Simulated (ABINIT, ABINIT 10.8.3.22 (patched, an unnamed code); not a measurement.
# LiF (Griceite): bands and cutoff in G0W0 with ABINIT

Wanted: a converged G0W0 gap of LiF (Griceite), or an estimate of the limit.

Program: ABINIT 10.8.3.22 (patched build). Level of theory: LDA and many-body steps on it, plane waves. Results are calculated unless marked as measured.

## Step 1: Starting point

Symmetry: Fm-3m, No. 225, cubic system. The conventional cell has a = 4.028 Å, b = 4.028 Å, c = 4.028 Å, α = 90.00°, β = 90.00°, γ = 90.00°. Li has 6 F at 2.01 Å nearest. Nearest to F lie 6 Li at 2.01 Å. Farther neighbours and most contacts between anions are not listed.

The cell and positions come from the Crystallography Open Database and are kept as given unless a step says otherwise.

## Step 2: Empty states on the mesh, 6×6×6 mesh, 57 bands

This step: ABINIT 10.8.3.22 (patched build); DFT, LDA, plane waves, norm-conserving pseudopotentials.

The sums over transitions need many empty states on a uniform mesh; this step solves for them.

run.abi reads:

```
acell 3*1.0 Angstrom
rprim 
  0.000000000000 2.014000000000 2.014000000000
  2.014000000000 0.000000000000 2.014000000000
  2.014000000000 2.014000000000 -0.000000000000
ntypat 2
znucl 3 9
natom 2
typat 1 2
xred 
  0.000000000000 0.000000000000 0.000000000000
  0.500000000000 0.500000000000 0.500000000000
pp_dirpath "pseudos"
pseudos "Li.upf, F.upf"
ecut 36
ngkpt 6 6 6
nshiftk 1
shiftk 0 0 0
kptopt 1
chksymbreak 0
iscf -2
irdden 1
istwfk *1
nband 57
nbdbuf 4
tolwfr 1e-09
nstep 60
prtvol 0
indata_prefix "in"
outdata_prefix "out"
tmpdata_prefix "tmp"
```

Command:

```sh
$ abinit run.abi > log
```

Numbers of over 12 decimals in the logs are rounded to 6 here.

Log:

```text
.Version 10.8.3.22 of ABINIT. v10.8.2 released Aug 2026.

 Symmetries : space group Fm -3 m (#225); Bravais cF (face-center cubic)
[... echo of the input left out ...]
== DATASET  1 ==================================================================
-   mpi_nproc: 1, omp_nthreads: -1 (-1 if OMP is not activated)

--- !DatasetInfo
iteration_state: {dtset: 1, }
dimensions: {natom: 2, nkpt: 16, mband: 57, nsppol: 1, nspinor: 1, nspden: 1, mpw: 1158, }
cutoff_energies: {ecut:  36.0, pawecutdg:  -1.0, }
[...]
3.49456    3.49456    3.53143    3.53143    3.53143    3.55308    3.59466    3.59466
   3.59466    3.62276    3.62276    3.62276    3.64098    3.64098    3.66344    3.75258
   3.75272
 prteigrs : prtvol=0 or 1, do not print more k-points.

== END DATASET(S) ==============================================================
================================================================================

 -outvars: echo values of variables after computation  --------
            nband          57
             nkpt          16
          spgroup         225
 [... the other variables as echoed above ...]

 Calculation completed.
```

Run time: 16 s. Hardware: 1 MPI rank of Arm Neoverse V1, shared host; peak memory 0.07 GiB.

This step gave:

| Item | Value |
| --- | --- |
| gap | 8.864 eV |
| k of the valence top | 0, 0, 0 |
| k of the conduction bottom | 0, 0, 0 |
| least direct gap | 8.864 eV |
| k points computed | 16 |
| lowest point of the top converged band, above the valence top | 100.4416 eV |

On this mesh the gap is 8.864 eV.

The density comes from a self-consistent run that is not shown.

## Step 3: Screening, 6×6×6 mesh, 13 bands, screening to 76.2 eV

The RPA dielectric matrix is built and inverted for each q.

This step: RPA screening on LDA, plane waves, norm-conserving pseudopotentials.

run.abi, as its differences from that of step 2:

```diff
@@ -20,10 +20,11 @@
 chksymbreak 0
-iscf -2
-irdden 1
 istwfk *1
-nband 57
-nbdbuf 4
-tolwfr 1e-09
-nstep 60
-prtvol 0
+occopt 1
+irdwfk 1
+optdriver 3
+nband 13
+ecuteps 2.8
+inclvkb 2
+awtr 1
+symchi 1
 indata_prefix "in"
```

Command:

```sh
$ abinit run.abi > log
```

Log:

```text
.Version 10.8.3.22 of ABINIT. v10.8.2 released Aug 2026.

 Symmetries : space group Fm -3 m (#225); Bravais cF (face-center cubic)
[... echo of the input left out ...]
== DATASET  1 ==================================================================
-   mpi_nproc: 1, omp_nthreads: -1 (-1 if OMP is not activated)

--- !DatasetInfo
iteration_state: {dtset: 1, }
dimensions: {natom: 2, nkpt: 16, mband: 13, nsppol: 1, nspinor: 1, nspden: 1, mpw: 1158, }
cutoff_energies: {ecut:  36.0, pawecutdg:  -1.0, }
electrons: {nelect:   1.00000000E+01, charge:   0.00000000E+00, occopt:   1.00000000E+00, tsmear:   1.00000000E-02, }

 SCREENING: Calculation of the susceptibility and dielectric matrices

 Based on a program developped by R.W. Godby, V. Olevano, G. Onida, and L. Reining.
 Incorporated in ABINIT by V. Olevano, G.-M. Rignanese, and M. Torrent.
.Using double precision arithmetic ; gwpc =  8

[... cell and pseudopotentials left out ...]
--------------------------------------------------------------------------------

 ==== K-mesh for the wavefunctions ====
 Number of points in the irreducible wedge :    16
[... list of points left out ...]
 Together with 48 symmetry operations and time-reversal symmetry
 yields   216 points in the full Brillouin Zone.

 ==== Q-mesh for the screening function ====
 Number of points in the irreducible wedge :    16
[... list of points left out ...]
 Together with 48 symmetry operations and time-reversal symmetry
 yields   216 points in the full Brillouin Zone.

 setmesh: FFT mesh size selected  =    20x   20x   20
          total number of points  =         8000

 vcoul_init : cutoff-mode = AUXILIARY_FUNCTION
 q-points for optical limit:   1
     1)      0.000010    0.000020    0.000030

- screening: taking advantage of time-reversal symmetry
- Maximum band index for partially occupied states nbvw = 5
- Remaining bands to be divided among processors   nbcw = 8
- Number of bands treated by each node ~8

 Number of electrons calculated from density =   10.0000; Expected =   10.0000
 average of density, n =  0.090697
 r_s =    1.3807
 omega_plasma =   29.0505 [eV]

 calculating chi0 at frequencies [eV] :
  1    0.000000E+00    0.000000E+00
  2    0.000000E+00    2.905047E+01

--------------------------------------------------------------------------------
  q-point number  1        q = ( 0.000000, 0.000000, 0.000000) [r.l.u.]
--------------------------------------------------------------------------------
[... chi0 elements left out ...]
 For q-point:  0.000010 0.000020 0.000030
  dielectric constant =   1.9975
  dielectric constant without local fields =   2.0449

  Average fulfillment of the sum rule on Im[epsilon] for q-point    1 :     15.53  [%]
[... wings left out ...]
  q-point number  2        q = ( 0.166667, 0.000000, 0.000000) [r.l.u.]
--------------------------------------------------------------------------------
[... chi0 elements left out ...]
  Average fulfillment of the sum rule on Im[epsilon] for q-point    2 :     42.69  [%]

 [... 14 further q-points ...]
```

Elapsed: 6.5 s, on 1 MPI rank; peak memory 0.1 GiB.

Numbers from this step:

| Property | Result |
| --- | --- |
| ε∞ with local fields, on this mesh, along the program's q direction | 1.998 |
| the same without local fields | 2.045 |
| plasma frequency | 29.05 eV |
| plane waves in the screening matrix | 27 |

Local fields lower ε∞ by 2 %.

## Step 4: 13 bands, 76.2 eV

The self-energy is evaluated for the states that the input lists, and the levels follow from it, in one-shot runs by the linearised quasiparticle equation.

This step: G0W0 on LDA, plane waves, norm-conserving pseudopotentials.

run.abi, as its differences from that of step 3:

```diff
@@ -23,8 +23,15 @@
 irdwfk 1
-optdriver 3
+optdriver 4
 nband 13
+gwcalctyp 0
+ecutsigx 36
+symsigma 1
+nkptgw 1
+kptgw 
+  0.0000000000 0.0000000000 0.0000000000
+bdgw 
+  3 9
 ecuteps 2.8
-inclvkb 2
-awtr 1
-symchi 1
+irdscr 1
+ppmodel 1
 indata_prefix "in"
```

Command:

```sh
$ abinit run.abi > log
```

Log:

```text
.Version 10.8.3.22 of ABINIT. v10.8.2 released Aug 2026.

 Symmetries : space group Fm -3 m (#225); Bravais cF (face-center cubic)
[... echo of the input left out ...]
== DATASET  1 ==================================================================
-   mpi_nproc: 1, omp_nthreads: -1 (-1 if OMP is not activated)

--- !DatasetInfo
iteration_state: {dtset: 1, }
dimensions: {natom: 2, nkpt: 16, mband: 13, nsppol: 1, nspinor: 1, nspden: 1, mpw: 1158, }
cutoff_energies: {ecut:  36.0, pawecutdg:  -1.0, }
electrons: {nelect:   1.00000000E+01, charge:   0.00000000E+00, occopt:   1.00000000E+00, tsmear:   1.00000000E-02, }

 SIGMA: Calculation of the GW corrections

 Based on a program developped by R.W. Godby, V. Olevano, G. Onida, and L. Reining.
 Incorporated in ABINIT by V. Olevano, G.-M. Rignanese, and M. Torrent.
.Using double precision arithmetic ; gwpc =  8

[... cell and pseudopotentials left out ...]
--------------------------------------------------------------------------------

 ==== K-mesh for the wavefunctions ====
 Number of points in the irreducible wedge :    16
[... list of points left out ...]
 Together with 48 symmetry operations and time-reversal symmetry
 yields   216 points in the full Brillouin Zone.

 ==== Q-mesh for screening function ====
 Number of points in the irreducible wedge :    16
[... list of points left out ...]
 Together with 48 symmetry operations and time-reversal symmetry
 yields   216 points in the full Brillouin Zone.

 vcoul_init : cutoff-mode = AUXILIARY_FUNCTION
 q-points for optical limit:   1
     1)      0.000010    0.000020    0.000030
 setmesh: FFT mesh size selected  =    30x   30x   30
          total number of points  =        27000

 Number of electrons calculated from density =   10.0000; Expected =   10.0000
 average of density, n =  0.090697
 r_s =    1.3807
 omega_plasma =   29.0505 [eV]

 === KS Band Gaps ===
  >>>> For spin  1
   Minimum direct gap =   8.8641 [eV], located at k-point      :   0.0000  0.0000  0.0000
   Fundamental gap    =   8.8641 [eV], Top of valence bands at :   0.0000  0.0000  0.0000
                                       Bottom of conduction at :   0.0000  0.0000  0.0000
 SIGMA fundamental parameters:
 PLASMON POLE MODEL  1
 number of plane-waves for SigmaX                 1139
 number of plane-waves for SigmaC and W             27
 number of plane-waves for wavefunctions          1139
 number of bands                                    13
 number of independent spin polarizations            1
 number of spinorial components                      1
 number of k-points in IBZ                          16
 number of q-points in IBZ                          16
 number of symmetry operations                      48
 number of k-points in BZ                          216
 number of q-points in BZ                          216
 number of frequencies for dSigma/dE                 9
 frequency step for dSigma/dE [eV]                0.25
 number of omega for Sigma on real axis              0
 max omega for Sigma on real axis  [eV]           0.00
 zcut for avoiding poles [eV]                     0.10

 EPSILON^-1 parameters (SCR file):
 dimension of the eps^-1 matrix on file             27
 dimension of the eps^-1 matrix used                27
 number of plane-waves for wavefunctions          1139
 number of bands                                    13
 number of q-points in IBZ                          16
 number of frequencies                               2
 number of real frequencies                          1
 number of imag frequencies                          1

 matrix elements of self-energy operator (all in [eV])

 Perturbative Calculation

--- !SelfEnergy_ee
iteration_state: {dtset: 1, }
kpoint     : [   0.000,    0.000,    0.000, ]
spin       : 1
KS_gap     :    8.864
QP_gap     :   13.890
Delta_QP_KS:    5.026
data: !SigmaeeData |
     Band     E0 <VxcDFT>   SigX SigC(E0)      Z dSigC/dE  Sig(E)    E-E0       E
        3  -1.366 -22.703 -30.606   4.833   0.828  -0.207 -25.247  -2.544  -3.909
        4  -1.366 -22.703 -30.606   4.833   0.828  -0.207 -25.247  -2.543  -3.909
        5  -1.366 -22.703 -30.606   4.833   0.828  -0.207 -25.247  -2.544  -3.909
        6   7.499 -12.219  -6.791  -2.646   0.893  -0.120  -9.736   2.483   9.981
        7  22.133 -10.804  -3.125  -3.120   0.876  -0.142  -6.812   3.993  26.126
        8  22.133 -10.804  -3.125  -3.120   0.876  -0.142  -6.812   3.993  26.126
        9  22.133 -10.804  -3.125  -3.120   0.876  -0.142  -6.812   3.993  26.126

== END DATASET(S) ==============================================================
================================================================================

 -outvars: echo values of variables after computation  --------
           etotal      0.0000000000E+00
            nband          13
             nkpt          16
          spgroup         225
 [... the other variables as echoed above ...]

 Calculation completed.
```

Elapsed: 1.9 s, on 1 MPI rank; peak memory 0.12 GiB.

Numbers from this step:

| Item | Value |
| --- | --- |
| G0W0 gap on the points computed | 13.89 eV |
| starting gap on the mesh | 8.864 eV |
| k of the valence top | 0, 0, 0 |
| k of the conduction bottom | 0, 0, 0 |
| Z at the valence top | 0.828 |
| Z at the conduction bottom | 0.893 |
| least direct G0W0 gap on the computed points | 13.89 eV |

The gap on the mesh goes from 8.86 eV to 13.89 eV, a correction of +5.03 eV.

## Step 5: Screening, 6×6×6 mesh, 24 bands, screening to 141.5 eV

This step: RPA screening on LDA, plane waves, norm-conserving pseudopotentials.

run.abi, as its differences from that of step 4:

```diff
@@ -23,15 +23,8 @@
 irdwfk 1
-optdriver 4
-nband 13
-gwcalctyp 0
-ecutsigx 36
-symsigma 1
-nkptgw 1
-kptgw 
-  0.0000000000 0.0000000000 0.0000000000
-bdgw 
-  3 9
-ecuteps 2.8
-irdscr 1
-ppmodel 1
+optdriver 3
+nband 24
+ecuteps 5.2
+inclvkb 2
+awtr 1
+symchi 1
 indata_prefix "in"
```

Command:

```sh
$ abinit run.abi > log
```

Log:

```text
.Version 10.8.3.22 of ABINIT. v10.8.2 released Aug 2026.

 Symmetries : space group Fm -3 m (#225); Bravais cF (face-center cubic)
[... echo of the input left out ...]
== DATASET  1 ==================================================================
-   mpi_nproc: 1, omp_nthreads: -1 (-1 if OMP is not activated)

--- !DatasetInfo
iteration_state: {dtset: 1, }
dimensions: {natom: 2, nkpt: 16, mband: 24, nsppol: 1, nspinor: 1, nspden: 1, mpw: 1158, }
cutoff_energies: {ecut:  36.0, pawecutdg:  -1.0, }
electrons: {nelect:   1.00000000E+01, charge:   0.00000000E+00, occopt:   1.00000000E+00, tsmear:   1.00000000E-02, }

 SCREENING: Calculation of the susceptibility and dielectric matrices

 Based on a program developped by R.W. Godby, V. Olevano, G. Onida, and L. Reining.
 Incorporated in ABINIT by V. Olevano, G.-M. Rignanese, and M. Torrent.
.Using double precision arithmetic ; gwpc =  8

[... cell and pseudopotentials left out ...]
--------------------------------------------------------------------------------

 ==== K-mesh for the wavefunctions ====
 Number of points in the irreducible wedge :    16
[... list of points left out ...]
 Together with 48 symmetry operations and time-reversal symmetry
 yields   216 points in the full Brillouin Zone.

 ==== Q-mesh for the screening function ====
 Number of points in the irreducible wedge :    16
[... list of points left out ...]
 Together with 48 symmetry operations and time-reversal symmetry
 yields   216 points in the full Brillouin Zone.

 setmesh: FFT mesh size selected  =    20x   20x   20
          total number of points  =         8000

 vcoul_init : cutoff-mode = AUXILIARY_FUNCTION
 q-points for optical limit:   1
     1)      0.000010    0.000020    0.000030

- screening: taking advantage of time-reversal symmetry
- Maximum band index for partially occupied states nbvw = 5
- Remaining bands to be divided among processors   nbcw = 19
- Number of bands treated by each node ~19

 Number of electrons calculated from density =   10.0000; Expected =   10.0000
 average of density, n =  0.090697
 r_s =    1.3807
 omega_plasma =   29.0505 [eV]

 calculating chi0 at frequencies [eV] :
  1    0.000000E+00    0.000000E+00
  2    0.000000E+00    2.905047E+01

--------------------------------------------------------------------------------
  q-point number  1        q = ( 0.000000, 0.000000, 0.000000) [r.l.u.]
--------------------------------------------------------------------------------
[... chi0 elements left out ...]
 For q-point:  0.000010 0.000020 0.000030
  dielectric constant =   2.0220
  dielectric constant without local fields =   2.1142

  Average fulfillment of the sum rule on Im[epsilon] for q-point    1 :     35.98  [%]
[... wings left out ...]
  q-point number  2        q = ( 0.166667, 0.000000, 0.000000) [r.l.u.]
--------------------------------------------------------------------------------
[... chi0 elements left out ...]
  Average fulfillment of the sum rule on Im[epsilon] for q-point    2 :     63.66  [%]

 [... 14 further q-points ...]
```

Run time: 14 s. Hardware: 1 MPI rank; peak memory 0.11 GiB.

This step gave:

| Quantity | Value |
| --- | --- |
| ε∞ with local fields, on this mesh, along the program's q direction | 2.022 |
| the same without local fields | 2.114 |
| plasma frequency | 29.05 eV |
| plane waves in the screening matrix | 59 |

(Continued in part 2 of 2.)

[Paths, hosts, dates, memory and timing lines, banners, echoed tables and standing remarks are left out of the program output.]

[Logs are printed without paths, hosts, clocks, repeated set-up lines and the standing remarks that a program may print on its own settings, such as how far it seeks lower states.]

[Runs of the session that timed out or met a known fault of the program may be left out.]

[Hosts, paths, dates, database ids (printed as entryN), source tags and the programs' standing remarks are cut or masked in the printed files.]

[G0W0 gaps are taken among the corrected bands and points alone; a level outside them can change the order at an edge.]

[Where the unnamed code stands beside ABINIT at settings called matched, ABINIT's density can come from a denser mesh and the files from another edition; pairs whose starting gaps differed by over 0.03 eV were left out, so agreement reads better than it is.]
